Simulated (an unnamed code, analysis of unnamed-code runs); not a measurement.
# A hop of Li in Li6Br3N (P2_1/c), charge −1, part 2 of 4

Aim: the barrier of one jump in Li6Br3N (P2_1/c) at charge −1: V_Li hop (2.7 Å). The model is a cell of 40 host atoms with 1 Li taken out; Li is the atom that moves.

unnamed code; plane-wave PAW DFT, PBEsol; nudged elastic band between two relaxed defect structures at fixed charge in a uniform background.

So far: The starting structure; Relaxation of the start point, charge −1.

**2. Relaxation of the start point, charge −1 (continued)**

Level of this step: plane-wave PAW DFT, PBEsol; relaxation of all atoms of a defect supercell at fixed charge in a uniform background (unnamed code).

Relaxation path:

```
step  energy less that of the first step (eV)  largest force component (eV/Å)
   1                                   0.0000                          0.9814
   2                                  -0.3021                          0.3669
   3                                  -0.4222                          0.0777
   4                                  -0.4352                          0.0523
   5                                  -0.4451                          0.0179
   6                                  -0.4513                          0.0203
   7                                  -0.4570                          0.1078
   8                                  -0.4613                          0.2126
   9                                  -0.4637                          0.3249
  10                                  -0.4690                          0.3767
  11                                  -0.4936                          0.0817
  12                                  -0.4964                          0.0233
  13                                  -0.4974                          0.0336
  14                                  -0.4983                          0.0029
```

The atoms that moved most (Å, from the sites as typed, ahead of the random displacement, the mean shift of all atoms taken out):

```
atom      dx      dy      dz  length
Li14   1.594   0.155  -0.539   1.690
 Li8  -0.145   0.320   0.068   0.357
Li22   0.151   0.219  -0.098   0.284
Br26  -0.176  -0.076   0.189   0.269
 Li7  -0.178   0.175  -0.029   0.251
 Li3  -0.133  -0.145  -0.084   0.214
Li10   0.090  -0.140  -0.108   0.199
Br32  -0.086  -0.043   0.162   0.188
```

The relaxed structure:

```xyz
39
Lattice="6.1667 6.2999 -0.0116 -6.1667 6.2999 0.0116 -6.1277 0.0000 8.8814" Properties=species:S:1:pos:R:3 pbc="T T T"
Li   -2.4994    2.6270    6.1224
Li   -2.5608    9.0626    6.2158
Li  -10.8372    5.1250    8.5395
Li   -4.4720    5.3118    8.6248
Li   -1.6583    7.1751    0.2317
Li    4.5852    7.3238    0.2567
Li   -1.6516   10.6483    4.1418
Li   -4.7894    2.4399    4.7698
Li   -4.6761    8.3898    4.6956
Li   -0.8905    4.6514    0.5579
Li   -1.0742   11.0654    0.6727
Li   -6.6305    5.8309    7.0750
Li   -0.6020    5.8873    7.0992
Li   -2.4503    4.8076    4.5678
Li   -4.2041   10.9480    5.1184
Li   -3.7362    3.6109    2.7371
Li   -3.7240    9.8753    2.6602
Li   -5.6064    6.6393    1.8078
Li    0.5357    6.6698    1.8190
Li   -5.1496    1.4514    8.3032
Li   -5.1990    7.8262    8.2889
Li   -1.9232    1.8608    3.6674
Li   -2.0480    8.0680    3.7819
Br    0.0422    2.9141    2.1438
Br   -0.1199    9.3322    2.3534
Br   -6.2778    3.2083    6.7691
Br   -6.0582    9.5903    6.6678
Br   -9.2444    6.2912    6.8626
Br   -3.0902    6.4792    6.6993
Br   -3.0875    6.2311    2.2614
Br    3.1030    6.0908    2.0872
Br   -3.1645    3.1044    0.1635
Br    3.1067    3.1024   -0.0759
Br   -6.2890    6.3742    4.4742
Br   -0.0337    6.3171    4.4732
N    -3.0927    3.0795    4.4108
N    -3.1387    9.4966    4.4415
N    -0.0387   -0.0689    0.0160
N     0.0064    6.2628    0.0125
```

Neighbours of Li16 at the end:

```
atom  distance (Å)
 N36         1.870
Li14         2.537
 Li8         2.571
Br25         2.641
Br32         2.685
Li22         2.686
Br30         2.741
 Li3         3.566
```

Read from the output:

- free energy: -39058.6594 eV
- largest move from the ideal geometry of this structure, a common shift of the far atoms taken out: 1.730 Å

The relaxation gained 0.498 eV and ended with a largest force component of 0.0029 eV/Å.

**3. Relaxation of the end point, charge −1**

The end point is relaxed in the same cell and settings, so that the two energies compare.

The input, qm1.end/input.yaml:

```yaml
crystal:
  lattice:
    - [6.16672471, 6.29991558, -0.01161901]
    - [-6.16672471, 6.29991558, 0.01161901]
    - [-6.12768378, 0.0, 8.88140991]
  atoms:
    - { symbol: Li, position: [0.36196013, 0.06790239, 0.69955842] }
    - { symbol: Li, position: [0.86196013, 0.56790239, 0.69955842] }
    - { symbol: Li, position: [0.03235465, 0.80470051, 0.9704135] }
    - { symbol: Li, position: [0.53235465, 0.30470051, 0.9704135] }
    - { symbol: Li, position: [0.46764535, 0.69529949, 0.0295865] }
    - { symbol: Li, position: [0.96764535, 0.19529949, 0.0295865] }
    - { symbol: Li, position: [0.94529949, 0.71764535, 0.4704135] }
    - { symbol: Li, position: [0.05470051, 0.28235465, 0.5295865] }
    - { symbol: Li, position: [0.55470051, 0.78235465, 0.5295865] }
    - { symbol: Li, position: [0.3381532, 0.42291461, 0.07542085] }
    - { symbol: Li, position: [0.8381532, 0.92291461, 0.07542085] }
    - { symbol: Li, position: [0.31790239, 0.61196013, 0.80044158] }
    - { symbol: Li, position: [0.81790239, 0.11196013, 0.80044158] }
    - { symbol: Li, position: [0.32708539, 0.4118468, 0.57542085] }
    - { symbol: Li, position: [0.82708539, 0.9118468, 0.57542085] }
    - { symbol: Li, position: [0.442074, 0.226864, 0.464505] }
    - { symbol: Li, position: [0.63803987, 0.93209761, 0.30044158] }
    - { symbol: Li, position: [0.18209761, 0.88803987, 0.19955842] }
    - { symbol: Li, position: [0.68209761, 0.38803987, 0.19955842] }
    - { symbol: Li, position: [0.1618468, 0.07708539, 0.92457915] }
    - { symbol: Li, position: [0.6618468, 0.57708539, 0.92457915] }
    - { symbol: Li, position: [0.17291461, 0.0881532, 0.42457915] }
    - { symbol: Li, position: [0.67291461, 0.5881532, 0.42457915] }
    - { symbol: Br, position: [0.36605329, 0.11218162, 0.25895602] }
    - { symbol: Br, position: [0.86605329, 0.61218162, 0.25895602] }
    - { symbol: Br, position: [0.13394671, 0.38781838, 0.74104398] }
    - { symbol: Br, position: [0.63394671, 0.88781838, 0.74104398] }
    - { symbol: Br, position: [0.13781838, 0.88394671, 0.75895602] }
    - { symbol: Br, position: [0.63781838, 0.38394671, 0.75895602] }
    - { symbol: Br, position: [0.36218162, 0.61605329, 0.24104398] }
    - { symbol: Br, position: [0.86218162, 0.11605329, 0.24104398] }
    - { symbol: Br, position: [0.0, 0.5, 0.0] }
    - { symbol: Br, position: [0.5, 0.0, 0.0] }
    - { symbol: Br, position: [0.25, 0.75, 0.5] }
    - { symbol: Br, position: [0.75, 0.25, 0.5] }
    - { symbol: "N", position: [0.25, 0.25, 0.5] }
    - { symbol: "N", position: [0.75, 0.75, 0.5] }
    - { symbol: "N", position: [0.0, 0.0, 0.0] }
    - { symbol: "N", position: [0.5, 0.5, 0.0] }
total_charge: -1
basis:
  ecutwfc: 420
  xc_grid: 2
hamiltonian:
  xc: pbesol
kpoints:
  mp_grid: { grid: [1, 1, 1], shift: [0.25, 0.25, 0.25] }
scf:
  occupations: { method: fixed }
  max_iter: 60
output:
  forces: true
relax:
  f_tol: 0.015
  max_steps: 70
  random_displacement: { amplitude: 0.03, seed: 749 }
```

Command:

```bash
dft run input.yaml --threads 4 --pin off --max-ram 7536MiB --backend cpu --events-out ev --progress --plain --runs-dir out
```

Numbers of over 12 decimals in the logs are rounded to 6 here.

What it wrote:

```text
[...]
Crystal: 39 atoms, lattice volume = 689.186 Å³
Basis set: ecut = 420 eV, 13477 PW (Γ), exchange–correlation on 120×120×150 points (8 copies of the dense FFT grid, shifted against one another)
Bands: 126, of which v1, the nominal top of the filled ones, is band 87 counted from 1 (86 counted from 0)
Symmetry: 1 space group operations
k-points: 1
[...]
SCF iter   1: F=—  HF=-39058.427382 eV  |F-HF|=—  |Δ(HF+E_count)|=         —  Δρ=9.14e-3  dr2=7.93e-1  ethr=1.77e-3  ⟨swp⟩=6.0  Hψ=540  notcnv=0  defer=34
[...]
SCF iter   8: F=-39058.217915 eV  HF=-39058.217918 eV  |F-HF|=2.89e-6  |Δ(HF+E_count)|=   3.23e-6  Δρ=2.11e-5  dr2=4.01e-6  ethr=3.23e-9  ⟨swp⟩=5.0  Hψ=327  notcnv=0
SCF 1 converged in 8 iterations: F = -39058.217915 eV  dr2 = 4.01e-6
[...]
- { symbol: Li, position: [0.671722, 0.558739, 0.932109] }
    - { symbol: Li, position: [0.179653, 0.108531, 0.412052] }
    - { symbol: Li, position: [0.678425, 0.593034, 0.424409] }
    - { symbol: Br, position: [0.363669, 0.116735, 0.254545] }
    - { symbol: Br, position: [0.849669, 0.613144, 0.260569] }
    - { symbol: Br, position: [0.132141, 0.394132, 0.736382] }
    - { symbol: Br, position: [0.644627, 0.867532, 0.758267] }
    - { symbol: Br, position: [0.137322, 0.869948, 0.767407] }
    - { symbol: Br, position: [0.634928, 0.384941, 0.757395] }
    - { symbol: Br, position: [0.375074, 0.613062, 0.243938] }
    - { symbol: Br, position: [0.866834, 0.109847, 0.243568] }
    - { symbol: Br, position: [0.000350, 0.492874, -0.003398] }
    - { symbol: Br, position: [0.496654, 0.000514, 0.000403] }
    - { symbol: Br, position: [0.250425, 0.752276, 0.496603] }
    - { symbol: Br, position: [0.751075, 0.241372, 0.504138] }
    - { symbol: N, position: [0.259931, 0.240402, 0.513123] }
    - { symbol: N, position: [0.750471, 0.753399, 0.503535] }
    - { symbol: N, position: [-0.002046, -0.004255, -0.000972] }
    - { symbol: N, position: [0.503311, 0.493751, 0.002495] }
[key lines of the parts left out:]
SCF converged after 7 iterations
Free energy (F): -39058.644247 eV
Fermi energy:    3.822765 eV
```

Elapsed: 15 s, on 4 threads of Arm Neoverse V2, shared host; peak memory 0.78 GiB.

The steps of the relaxation:

```
step  energy less that of the first step (eV)  largest force component (eV/Å)
   1                                   0.0000                          0.9455
   2                                  -0.2729                          0.2932
   3                                  -0.4011                          0.0738
   4                                  -0.4219                          0.0380
   5                                  -0.4258                          0.0146
   6                                  -0.4263                          0.0091
```

The atoms that moved most (Å, from the sites as typed, ahead of the random displacement, the mean shift of all atoms taken out):

```
atom      dx      dy      dz  length
Li16  -0.329   0.133  -0.349   0.497
 Li8   0.015   0.117  -0.299   0.322
 Li5   0.137   0.101   0.154   0.230
Li22  -0.012   0.174  -0.107   0.204
Li20   0.052  -0.116  -0.146   0.194
Br27   0.081  -0.057   0.157   0.186
Br25  -0.121  -0.094   0.019   0.155
Li21   0.123  -0.050   0.071   0.151
```

Neighbours of Li16 at the end:

```
atom  distance (Å)
 N36         1.853
Li22         2.542
Li14         2.603
Br24         2.699
Br30         2.712
Br35         2.781
 Li1         2.997
Li10         3.280
```

Numbers from this step:

* free energy: -39058.6442 eV
* largest move from the ideal geometry of this structure, a common shift of the far atoms taken out: 0.5213 Å

The relaxation gained 0.426 eV and ended with a largest force component of 0.0091 eV/Å. The end lies 0.015 eV above the start.

(Part 2 of 4 ends here.)

[Logs are printed without paths, hosts, clocks, repeated set-up lines and the standing remarks that a program may print on its own settings, such as how far it seeks lower states.]

[Hosts, paths, dates, database ids (printed as entryN), source tags and the programs' standing remarks are cut or masked in the printed files.]
